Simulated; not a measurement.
**The energy per atom of Sr5Bi3 (Pnma)**

Wanted: Sr5Bi3 (Pnma) at rest, in the settings of the defect cells.

Main program and level: unnamed code; plane-wave PAW DFT, r2SCAN; relaxation of a reference phase for chemical potentials; PAW set soft_1.

## Step 1: The structure

It takes space group Pnma (No. 62, orthorhombic). The conventional cell has a = 13.610 Å, b = 10.270 Å, c = 8.949 Å, α = 90.00°, β = 90.00°, γ = 90.00°. Nearest to Sr lie 4 Bi at 3.27 to 3.61 Å and 2 Sr at 3.89 Å. Nearest to Sr lie 5 Bi at 3.40 to 3.63 Å. Sr has 5 Bi at 3.48 to 3.54 Å and 2 Sr at 3.89 Å nearest. Sr has 5 Bi at 3.31 to 3.70 Å nearest. Bi has 7 Sr at 3.27 to 3.48 Å nearest. Nearest to Bi lie 8 Sr at 3.52 to 3.70 Å. Farther neighbours are not listed.

## Step 2: Reference phase

Lattice and positions are set free, within the symmetry that the program keeps.

File r2scan/input.yaml:

```yaml
crystal:
  lattice:
    - [13.6103362, 0.0, 0.0]
    - [0.0, 10.2703208, 0.0]
    - [0.0, 0.0, 8.9493945]
  atoms:
    - { symbol: Sr, position: [0.57847086, 0.54033902, 0.80843816] }
    - { symbol: Sr, position: [0.07847085, 0.95966098, 0.69156184] }
    - { symbol: Sr, position: [0.42152914, 0.04033902, 0.19156184] }
    - { symbol: Sr, position: [0.92152914, 0.45966098, 0.30843816] }
    - { symbol: Sr, position: [0.42152914, 0.45966098, 0.19156184] }
    - { symbol: Sr, position: [0.92152914, 0.04033902, 0.30843816] }
    - { symbol: Sr, position: [0.57847086, 0.95966098, 0.80843816] }
    - { symbol: Sr, position: [0.07847085, 0.54033902, 0.69156184] }
    - { symbol: Sr, position: [0.72544538, 0.75, 0.17752054] }
    - { symbol: Sr, position: [0.22544538, 0.75, 0.32247946] }
    - { symbol: Sr, position: [0.27455462, 0.25, 0.82247946] }
    - { symbol: Sr, position: [0.77455462, 0.25, 0.67752054] }
    - { symbol: Sr, position: [0.50470178, 0.75, 0.46407836] }
    - { symbol: Sr, position: [0.00470178, 0.75, 0.03592164] }
    - { symbol: Sr, position: [0.49529822, 0.25, 0.53592164] }
    - { symbol: Sr, position: [0.99529822, 0.25, 0.96407836] }
    - { symbol: Sr, position: [0.79328328, 0.75, 0.6519901] }
    - { symbol: Sr, position: [0.29328328, 0.75, 0.8480099] }
    - { symbol: Sr, position: [0.20671672, 0.25, 0.3480099] }
    - { symbol: Sr, position: [0.70671672, 0.25, 0.1519901] }
    - { symbol: Bi, position: [0.98486344, 0.75, 0.42402646] }
    - { symbol: Bi, position: [0.48486344, 0.75, 0.07597354] }
    - { symbol: Bi, position: [0.01513656, 0.25, 0.57597354] }
    - { symbol: Bi, position: [0.51513656, 0.25, 0.92402646] }
    - { symbol: Bi, position: [0.82904966, 0.51166287, 0.93661937] }
    - { symbol: Bi, position: [0.32904965, 0.98833713, 0.56338063] }
    - { symbol: Bi, position: [0.17095034, 0.01166287, 0.06338063] }
    - { symbol: Bi, position: [0.67095034, 0.48833713, 0.43661937] }
    - { symbol: Bi, position: [0.17095034, 0.48833713, 0.06338063] }
    - { symbol: Bi, position: [0.67095034, 0.01166287, 0.43661937] }
    - { symbol: Bi, position: [0.82904966, 0.98833713, 0.93661937] }
    - { symbol: Bi, position: [0.32904965, 0.51166287, 0.56338063] }
basis:
  ecutwfc: 500
  xc_grid: 2
hamiltonian:
  xc: r2scan
  pseudopotentials: { kind: paw, paw: { folder: soft_1 } }
kpoints:
  mp_grid: { grid: [3, 4, 5] }
scf:
  occupations: { method: fermi_dirac, width: 0.05 }
  max_iter: 150
output:
  forces: true
  stress: true
relax:
  f_tol: 0.01
  max_steps: 60
  cell: {}
checkpoint:
  write: "../r2scan.run"
  compress: false
  write_wavefunctions: false
  write_every: 100000
```

Launch:

```sh
$ dft run input.yaml --threads 4 --pin off --max-ram 6594MiB --backend cpu --events-out ev --progress --plain --runs-dir out
```

Numbers of over 12 decimals in the logs are rounded to 6 here.

Output:

```text
[... repeated set-up lines and file paths are left out, and long positions are rounded to six places ...]
Engine: dft, aarch64-unknown-linux-gnu
Pseudopotentials: kind: paw
Pseudopotential: Sr, paw, valence charge 10, recommended cutoff 500 eV (meta_gga), soft_1/Sr.paw
Pseudopotential: Bi, paw, valence charge 15, recommended cutoff 500 eV (meta_gga), soft_1/Bi.paw
Functional definition: r2SCAN
  parameter k0 = 0.174
  parameter k1 = 0.065
  parameter a1 = 4.9479
  exchange = r2scan_x(k0 = k0, k1 = k1, a1 = a1)
  correlation = r2scan_c
Crystal: 32 atoms, lattice volume = 1250.969 Å³
Basis set: ecut = 500 eV, 31785 PW (Γ), exchange–correlation on 200×150×144 points (8 copies of the dense FFT grid, shifted against one another)
Bands: 228, of which v1, the nominal top of the filled ones, is band 190 counted from 1 (189 counted from 0)
Symmetry: 8 space group operations
Space group: Pnma (ITA 62), of the structure as read, at distance tolerance 1.1e-4 Å
k-points: 18 of 60
Non-local potential: Sr, projectors of the file, l = 0: 3, l = 1: 2, l = 2: 2
Non-local potential: Bi, projectors of the file, l = 0: 2, l = 1: 2, l = 2: 2, l = 3: 1
PAW form: soft (Blöchl's): semilocal exchange-correlation on the pseudo side does not see the compensation charge
PAW frozen core: Sr, regenerated for the run's functional (the file was generated under x = pbe(κ = 0.804, μ = 0.219515), c = pbe(β = 0.066725))
PAW frozen core: Bi, regenerated for the run's functional (the file was generated under x = pbe(κ = 0.804, μ = 0.219515), c = pbe(β = 0.066725))
PAW one-centre angular grid: Sr, 302 points (default); XC on 160 Gauss nodes
PAW one-centre angular grid: Bi, 590 points (default); XC on 160 Gauss nodes
Initial density: superposition of atomic densities (chi_scale 0.1, normalization cell, long waves kept (reshape's long-wave potential 0.01 eV rms))
Initial wavefunctions: pseudopotential atomic-orbital guess
Functional: x = r2scan, c = r2scan; τ floored in thin density (d = 2e-4 eV/Å³)
SCF iter   1: F=—  HF=-220099.578465 eV  |F-HF|=—  |Δ(HF+E_count)|=         —  Δρ=3.00e-2  dr2=2.33e1  dr2_τ=6.38e-1  ethr=3.10e-3  ⟨swp⟩=11.2  Hψ=22908  notcnv=0  defer=128
preconditioner: auto → Kerker (q_TF=auto, 2.237 Å⁻¹)  [metal: Δε(μ)=0.003 eV  Ē_g=5.325 eV  σ=0.050 eV  W_gap=0.02  n_scr=228 (ndim 8)  ℏωp=10.5 eV  f_vac=0.000  D(μ)=23.26/eV (n_scr^D=122)]
SCF iter   2: F=—  HF=-220096.529898 eV  |F-HF|=—  |Δ(HF+E_count)|=    3.05e0  Δρ=1.65e-2  dr2=6.64e0  dr2_τ=6.44e-2  ethr=3.10e-3  ⟨swp⟩=3.0  Hψ=8445  notcnv=0  defer=317
SCF iter   3: F=—  HF=-220096.164143 eV  |F-HF|=—  |Δ(HF+E_count)|=   3.66e-1  Δρ=4.45e-3  dr2=5.00e-1  dr2_τ=6.26e-3  ethr=1.75e-3  ⟨swp⟩=4.5  Hψ=8263  notcnv=0  defer=317
SCF iter   4: F=—  HF=-220096.364193 eV  |F-HF|=—  |Δ(HF+E_count)|=   2.00e-1  Δρ=1.64e-3  dr2=1.15e-1  dr2_τ=6.03e-4  ethr=1.32e-4  ⟨swp⟩=3.0  Hψ=6139  notcnv=0  defer=325
SCF iter   5: F=—  HF=-220096.385251 eV  |F-HF|=—  |Δ(HF+E_count)|=   2.11e-2  Δρ=4.49e-4  dr2=8.06e-3  dr2_τ=1.39e-4  ethr=3.02e-5  ⟨swp⟩=3.1  Hψ=5301  notcnv=0  defer=325
SCF iter   6: F=—  HF=-220096.386887 eV  |F-HF|=—  |Δ(HF+E_count)|=   1.64e-3  Δρ=1.78e-4  dr2=1.46e-3  dr2_τ=2.74e-5  ethr=2.12e-6  ⟨swp⟩=2.9  Hψ=4940  notcnv=0  defer=325
SCF iter   7: F=—  HF=-220096.387132 eV  |F-HF|=—  |Δ(HF+E_count)|=   2.44e-4  Δρ=5.55e-5  dr2=1.73e-4  dr2_τ=1.92e-6  ethr=3.83e-7  ⟨swp⟩=2.6  Hψ=6518  notcnv=0  defer=325
SCF iter   8: F=—  HF=-220096.387123 eV  |F-HF|=—  |Δ(HF+E_count)|=   8.30e-6  Δρ=2.18e-5  dr2=1.82e-5  dr2_τ=2.93e-7  ethr=4.56e-8  ⟨swp⟩=2.1  Hψ=5003  notcnv=0  defer=325
SCF iter   9: F=—  HF=-220096.385848 eV  |F-HF|=—  |Δ(HF+E_count)|=   1.28e-3  Δρ=8.68e-6  dr2=2.69e-6  dr2_τ=7.97e-8  ethr=4.78e-9  ⟨swp⟩=2.1  Hψ=6123  notcnv=0  defer=325
SCF iter  10: F=—  HF=-220096.385848 eV  |F-HF|=—  |Δ(HF+E_count)|=   3.56e-7  Δρ=3.85e-6  dr2=5.14e-7  dr2_τ=9.04e-9  ethr=7.08e-10  ⟨swp⟩=2.6  Hψ=6890  notcnv=0  defer=325
SCF iter  11: F=-220096.385848 eV  HF=-220096.385848 eV  |F-HF|=5.94e-9  |Δ(HF+E_count)|=   7.57e-8  Δρ=1.35e-6  dr2=5.04e-8  dr2_τ=2.15e-9  ethr=2.63e-11  ⟨swp⟩=6.3  Hψ=15528  notcnv=0
SCF 1 converged in 11 iterations: F = -220096.385848 eV  dr2 = 5.04e-8
  greatest PAW one-centre occupation: 0.989 electrons in one spin orbital (limit 2), on the Sr atom at site 15 (counted from 0), in its partial waves of l = 0
relax step   1: F+E_penalty+E_count = -220096.38584842 eV  Δ(F+E_penalty+E_count) = +0.000e0 eV  max|allowed force component| = 1.036e-1 eV/Å  Δτ_max = 0.0000 Å  P = -0.068 GPa  Ω = 1250.969 Å³  (11 SCF iters, dr2 threshold 1.00e-7 eV, accepted)
[... the SCF cycles and remarks between the steps are left out from here to the last step ...]
relax step   2: F+E_penalty+E_count = -220096.41625739 eV  Δ(F+E_penalty+E_count) = -3.041e-2 eV  max|allowed force component| = 5.751e-2 eV/Å  Δτ_max = 0.0569 Å  P = +0.033 GPa  Ω = 1248.911 Å³  energy of the carried Pulay correction = +6.971e-5 eV  (8 SCF iters, dr2 threshold 6.70e-7 eV, accepted)
relax step   3: F+E_penalty+E_count = -220096.42685705 eV  Δ(F+E_penalty+E_count) = -1.060e-2 eV  max|allowed force component| = 3.082e-2 eV/Å  Δτ_max = 0.0156 Å  P = +0.004 GPa  Ω = 1250.306 Å³  energy of the carried Pulay correction = +2.243e-5 eV  (7 SCF iters, dr2 threshold 2.07e-7 eV, accepted)
relax step   4: F+E_penalty+E_count = -220096.43529816 eV  Δ(F+E_penalty+E_count) = -8.441e-3 eV  max|allowed force component| = 1.619e-2 eV/Å  Δτ_max = 0.0456 Å  P = +0.030 GPa  Ω = 1252.095 Å³  energy of the carried Pulay correction = -3.811e-5 eV  (9 SCF iters, dr2 threshold 5.94e-8 eV, accepted)
relax step   5: F+E_penalty+E_count = -220096.43611183 eV  Δ(F+E_penalty+E_count) = -8.137e-4 eV  max|allowed force component| = 6.619e-3 eV/Å  Δτ_max = 0.0116 Å  P = -0.004 GPa  Ω = 1254.014 Å³  energy of the carried Pulay correction = -1.029e-4 eV  (8 SCF iters, dr2 threshold 1.64e-8 eV, accepted)
Basis set: ecut = 500 eV, 31819 PW (Γ), exchange–correlation on 216×150×144 points (8 copies of the dense FFT grid, shifted against one another)
Initial wavefunctions: pseudopotential atomic-orbital guess (no wavefunctions were taken with the density)
iter 1 solved again at ethr=5.81e-7 eV; its pass at ethr=3.10e-3 eV (dr2=2.21e-3 eV) is discarded
SCF iter   1: F=—  HF=-220096.435941 eV  |F-HF|=—  |Δ(HF+E_count)|=         —  Δρ=2.76e-5  dr2=2.17e-7  dr2_τ=1.61e-7  ethr=5.81e-7  ⟨swp⟩=5.1  Hψ=36096  notcnv=0
eigensolver tolerance schedule: the retry pair's looser diagonalisation over-reported the residual by 10151.23 of it (diagonalisation noise at an unbounded share of the residual, at the tolerance the schedule requests for it); [...]
SCF iter   2: F=—  HF=-220096.436171 eV  |F-HF|=—  |Δ(HF+E_count)|=   2.30e-4  Δρ=1.40e-5  dr2=5.76e-8  dr2_τ=7.07e-7  ethr=5.72e-11  ⟨swp⟩=4.8  Hψ=12952  notcnv=0
SCF iter   3: F=—  HF=-220096.436214 eV  |F-HF|=—  |Δ(HF+E_count)|=   4.38e-5  Δρ=2.57e-6  dr2=4.61e-9  dr2_τ=2.39e-8  ethr=1.52e-11  ⟨swp⟩=2.0  Hψ=7564  notcnv=0
SCF iter   4: F=—  HF=-220096.436216 eV  |F-HF|=—  |Δ(HF+E_count)|=   1.55e-6  Δρ=2.39e-7  dr2=1.04e-9  dr2_τ=4.45e-11  ethr=1.21e-12  ⟨swp⟩=2.0  Hψ=7564  notcnv=0
SCF iter   5: F=-220096.436216 eV  HF=-220096.436216 eV  |F-HF|=2.91e-11  |Δ(HF+E_count)|=   1.72e-9  Δρ=7.20e-8  dr2=1.93e-10  dr2_τ=4.10e-12  ethr=1.00e-12  ⟨swp⟩=5.7  Hψ=14069  notcnv=0
SCF 6 converged in 5 iterations: F = -220096.436216 eV  dr2 = 1.93e-10
relax step   6: F+E_penalty+E_count = -220096.43621585 eV  Δ(F+E_penalty+E_count) = -1.040e-4 eV  max|allowed force component| = 6.656e-3 eV/Å  Δτ_max = 0.0000 Å  P = -0.004 GPa  Ω = 1254.014 Å³  stress off target by 1.48e-2 GPa  SCF on the basis re-selected at this cell (its energy is not comparable with the rows above)  (5 SCF iters)
basis re-selected at this cell: Δ(F+E_penalty+E_count) = -1.040e-4 eV, ΔP = +0.000 GPa vs the last step (what re-selecting the basis moved, of the pressure what is left beyond the Pulay correction that the steps carried, after the strain that the cell walked [...]
SCF converged after 5 iterations
Free energy (F): -220096.436216 eV
Harris-Foulkes:  -220096.436216 eV  (|F-HF|=2.91e-11)
Internal energy: -220096.268233 eV  (E = F + TS)
E sigma→0 (E₀):  -220096.352224 eV
Entropy (-TS):   -0.167983 eV (-5.249 meV/atom)
Fermi energy:    8.222068 eV
--- Per-component energies (eV) ---
  E_band       = -3842.350791
  E_kinetic    = 7724.677648
  E_local      = -32289.065335  (includes V_loc(G=0)·N_el)
  E_nonlocal   = 9537.246829
  E_hartree    = 10276.144002
  E_xc         = -4954.719498
  E_vxc        = -5059.305094  (∫ρ·V_xc dr)
  E_paw        = -182548.768521  (= ΣΔE_a)
  E_vpaw       = -4597.436040  (= ΣTr[D̂ρ^β])
  E_aug_tail   = 0.001542  (compensation charges beyond the density's cutoff)
  E_vtau       = 289.241399  (kinetic-family band-sum trace: ∫τ·v_τ [+ j·A + Jᵃ·Aᵃ] dr)
  E_ewald      = -27849.368518
  E_core_change = 7.583616  (= ΣΔE_core)
  E_smearing   = -0.167983  (= −TS)
  E_closure    = -0.000000  (closes the sum)
  Σ components = -220096.436216   (vs F -220096.436216, Δ=0.00e0)
--- Forces (eV/Å), atoms counted from 1 ---
  atom   1  Sr    -0.00149575    -0.00161422    -0.00034586
  atom   2  Sr    -0.00149575     0.00161422     0.00034586
  atom   3  Sr     0.00149575    -0.00161422     0.00034586
  atom   4  Sr     0.00149575     0.00161422    -0.00034586
  atom   5  Sr     0.00149575     0.00161422     0.00034586
  atom   6  Sr     0.00149575    -0.00161422    -0.00034586
  atom   7  Sr    -0.00149575     0.00161422    -0.00034586
  atom   8  Sr    -0.00149575    -0.00161422     0.00034586
  atom   9  Sr     0.00135987     0.00000000     0.00326866
  atom  10  Sr     0.00135987    -0.00000000    -0.00326866
  atom  11  Sr    -0.00135987    -0.00000000    -0.00326866
  atom  12  Sr    -0.00135987     0.00000000     0.00326866
  atom  13  Sr     0.00542146     0.00000000     0.00665617
  atom  14  Sr     0.00542146    -0.00000000    -0.00665617
  atom  15  Sr    -0.00542146    -0.00000000    -0.00665617
  atom  16  Sr    -0.00542146     0.00000000     0.00665617
  atom  17  Sr     0.00139819    -0.00000000    -0.00046402
  atom  18  Sr     0.00139819    -0.00000000     0.00046402
  atom  19  Sr    -0.00139819     0.00000000     0.00046402
  atom  20  Sr    -0.00139819     0.00000000    -0.00046402
  atom  21  Bi    -0.00131331    -0.00000000    -0.00270677
  atom  22  Bi    -0.00131331    -0.00000000     0.00270677
  atom  23  Bi     0.00131331     0.00000000     0.00270677
  atom  24  Bi     0.00131331     0.00000000    -0.00270677
  atom  25  Bi    -0.00141757    -0.00183428    -0.00102113
  atom  26  Bi    -0.00141757     0.00183428     0.00102113
  atom  27  Bi     0.00141757    -0.00183428     0.00102113
  atom  28  Bi     0.00141757     0.00183428    -0.00102113
  atom  29  Bi     0.00141757     0.00183428     0.00102113
  atom  30  Bi     0.00141757    -0.00183428    -0.00102113
  atom  31  Bi    -0.00141757     0.00183428    -0.00102113
  atom  32  Bi    -0.00141757    -0.00183428     0.00102113
  max |Σ_I F_I| component: 1.95e-18 eV/Å
--- Stress (GPa, compression-positive) ---
        0.008469      -0.000000       0.000000
        0.000000      -0.014759      -0.000000
        0.000000      -0.000000      -0.006657
  P = ⅓ Tr σ = -0.0043 GPa (-0.043 kbar)
--- Relaxed structure (5 steps of the walk, 5 accepted, 1 SCFs on fresh bases) ---
  F+E_penalty+E_count = -220096.43621585 eV   max|allowed force component| = 6.656e-3 eV/Å   (the final SCF, on the basis selected at the relaxed cell)
  cell:  # Å, volume = 1254.0136 Å³
    - [13.721785, 0, 0]
    - [0, 10.257988, 0]
    - [0, 0, 8.909010]
  atoms:
    - { symbol: Sr, position: [0.583558, 0.538205, 0.813035] }
    - { symbol: Sr, position: [0.083558, 0.961795, 0.686965] }
    - { symbol: Sr, position: [0.416442, 0.038205, 0.186965] }
    - { symbol: Sr, position: [0.916442, 0.461795, 0.313035] }
    - { symbol: Sr, position: [0.416442, 0.461795, 0.186965] }
    - { symbol: Sr, position: [0.916442, 0.038205, 0.313035] }
    - { symbol: Sr, position: [0.583558, 0.961795, 0.813035] }
    - { symbol: Sr, position: [0.083558, 0.538205, 0.686965] }
    - { symbol: Sr, position: [0.723924, 0.75, 0.180456] }
    - { symbol: Sr, position: [0.223924, 0.75, 0.319544] }
    - { symbol: Sr, position: [0.276076, 0.25, 0.819544] }
    - { symbol: Sr, position: [0.776076, 0.25, 0.680456] }
    - { symbol: Sr, position: [0.502901, 0.75, 0.464121] }
    - { symbol: Sr, position: [0.002901, 0.75, 0.035879] }
    - { symbol: Sr, position: [0.497099, 0.25, 0.535879] }
    - { symbol: Sr, position: [0.997099, 0.25, 0.964121] }
    - { symbol: Sr, position: [0.797689, 0.75, 0.657243] }
    - { symbol: Sr, position: [0.297689, 0.75, 0.842757] }
    - { symbol: Sr, position: [0.202311, 0.25, 0.342757] }
    - { symbol: Sr, position: [0.702311, 0.25, 0.157243] }
    - { symbol: Bi, position: [0.986743, 0.75, 0.426697] }
    - { symbol: Bi, position: [0.486743, 0.75, 0.073303] }
    - { symbol: Bi, position: [0.013257, 0.25, 0.573303] }
    - { symbol: Bi, position: [0.513257, 0.25, 0.926697] }
    - { symbol: Bi, position: [0.827930, 0.509196, 0.944348] }
    - { symbol: Bi, position: [0.327930, 0.990804, 0.555652] }
    - { symbol: Bi, position: [0.172070, 0.009196, 0.055652] }
    - { symbol: Bi, position: [0.672070, 0.490804, 0.444348] }
    - { symbol: Bi, position: [0.172070, 0.490804, 0.055652] }
    - { symbol: Bi, position: [0.672070, 0.009196, 0.444348] }
    - { symbol: Bi, position: [0.827930, 0.990804, 0.944348] }
    - { symbol: Bi, position: [0.327930, 0.509196, 0.555652] }
```

Elapsed: 18 min, on 4 threads of Arm Neoverse V2, shared host; peak memory 5.2 GiB; 68 min of CPU time.

Relaxation path:

```csv
step,energy less that of the first step (eV),largest force component (eV/Å),pressure (GPa),volume (Å³)
1,0.0000,0.1036,-0.07,1250.97
2,-0.0304,0.0575,0.03,1248.91
3,-0.0410,0.0308,0.00,1250.31
4,-0.0494,0.0162,0.03,1252.10
5,-0.0503,0.0066,0.00,1254.01
6*,-0.0504,0.0067,0.00,1254.01
```

Relaxation steps marked * repeat the geometry before them on a plane-wave basis chosen anew for their cell, so energy and pressure can jump there.

Forces are held to the 8 operations that the run works with; a distortion that breaks them can't arise in this run.

```csv
"conventional cell, symmetrised",before,after,change
a (Å),13.610,13.722,+0.8 %
b (Å),10.270,10.258,-0.1 %
c (Å),8.949,8.909,-0.5 %
volume (Å³/atom),39.09,39.19,+0.2 %
```

The atoms that moved most (Å, as changes of fractional coordinates times the final cell):

```csv
atom,dx,dy,dz,length
Sr2,0.070,0.022,-0.041,0.084
Sr8,0.070,-0.022,-0.041,0.084
Sr3,-0.070,-0.022,-0.041,0.084
Sr5,-0.070,0.022,-0.041,0.084
Sr6,-0.070,-0.022,0.041,0.084
Sr4,-0.070,0.022,0.041,0.084
Sr7,0.070,0.022,0.041,0.084
Sr1,0.070,-0.022,0.041,0.084
```

Final coordinates:

```xyz
32
Lattice="13.7218 0.0000 0.0000 0.0000 10.2580 0.0000 0.0000 0.0000 8.9090" Properties=species:S:1:pos:R:3 pbc="T T T"
Sr    8.0075    5.5209    7.2433
Sr    1.1466    9.8661    6.1202
Sr    5.7143    0.3919    1.6657
Sr   12.5752    4.7371    2.7888
Sr    5.7143    4.7371    1.6657
Sr   12.5752    0.3919    2.7888
Sr    8.0075    9.8661    7.2433
Sr    1.1466    5.5209    6.1202
Sr    9.9335    7.6935    1.6077
Sr    3.0726    7.6935    2.8468
Sr    3.7883    2.5645    7.3013
Sr   10.6492    2.5645    6.0622
Sr    6.9007    7.6935    4.1349
Sr    0.0398    7.6935    0.3196
Sr    6.8211    2.5645    4.7741
Sr   13.6820    2.5645    8.5894
Sr   10.9457    7.6935    5.8554
Sr    4.0848    7.6935    7.5081
Sr    2.7761    2.5645    3.0536
Sr    9.6370    2.5645    1.4009
Bi   13.5399    7.6935    3.8015
Bi    6.6790    7.6935    0.6531
Bi    0.1819    2.5645    5.1076
Bi    7.0428    2.5645    8.2560
Bi   11.3607    5.2233    8.4132
Bi    4.4998   10.1637    4.9503
Bi    2.3611    0.0943    0.4958
Bi    9.2220    5.0347    3.9587
Bi    2.3611    5.0347    0.4958
Bi    9.2220    0.0943    3.9587
Bi   11.3607   10.1637    8.4132
Bi    4.4998    5.2233    4.9503
```

Numbers from this step:

| Quantity | Value |
| --- | --- |
| energy per atom on the program's zero | -6878.0110 eV |

The relaxation ends with a largest force component of 0.0067 eV/Å and a pressure of 0.00 GPa.

## Step 3: Summary of results

| Property | Result |
| --- | --- |
| formation energy from Sr (fcc) and Bi (A7 rhombohedral) | -1.054 eV/atom |
| volume per atom, start and end | 39.09 and 39.19 Å³ |
| cell vectors at the end, lengths | 13.722, 10.258, 8.909 Å |

In words: The cell grew by 0.2 % in volume. From the first step to the last the energy fell by 0.050 eV, across changes of basis, and the largest move was 0.08 Å (Sr2 and 7 other atoms alike). The energy per atom is on the program's own zero and has a meaning only in differences between runs alike.

[Logs are printed without paths, hosts, clocks, repeated set-up lines and the standing remarks that a program may print on its own settings, such as how far it seeks lower states.]

[Elemental Th, Pa, Ac and Ra were run at their measured lattice, without relaxation.]

[Hosts, paths, dates, database ids (printed as entryN), source tags and the programs' standing remarks are cut or masked in the printed files.]
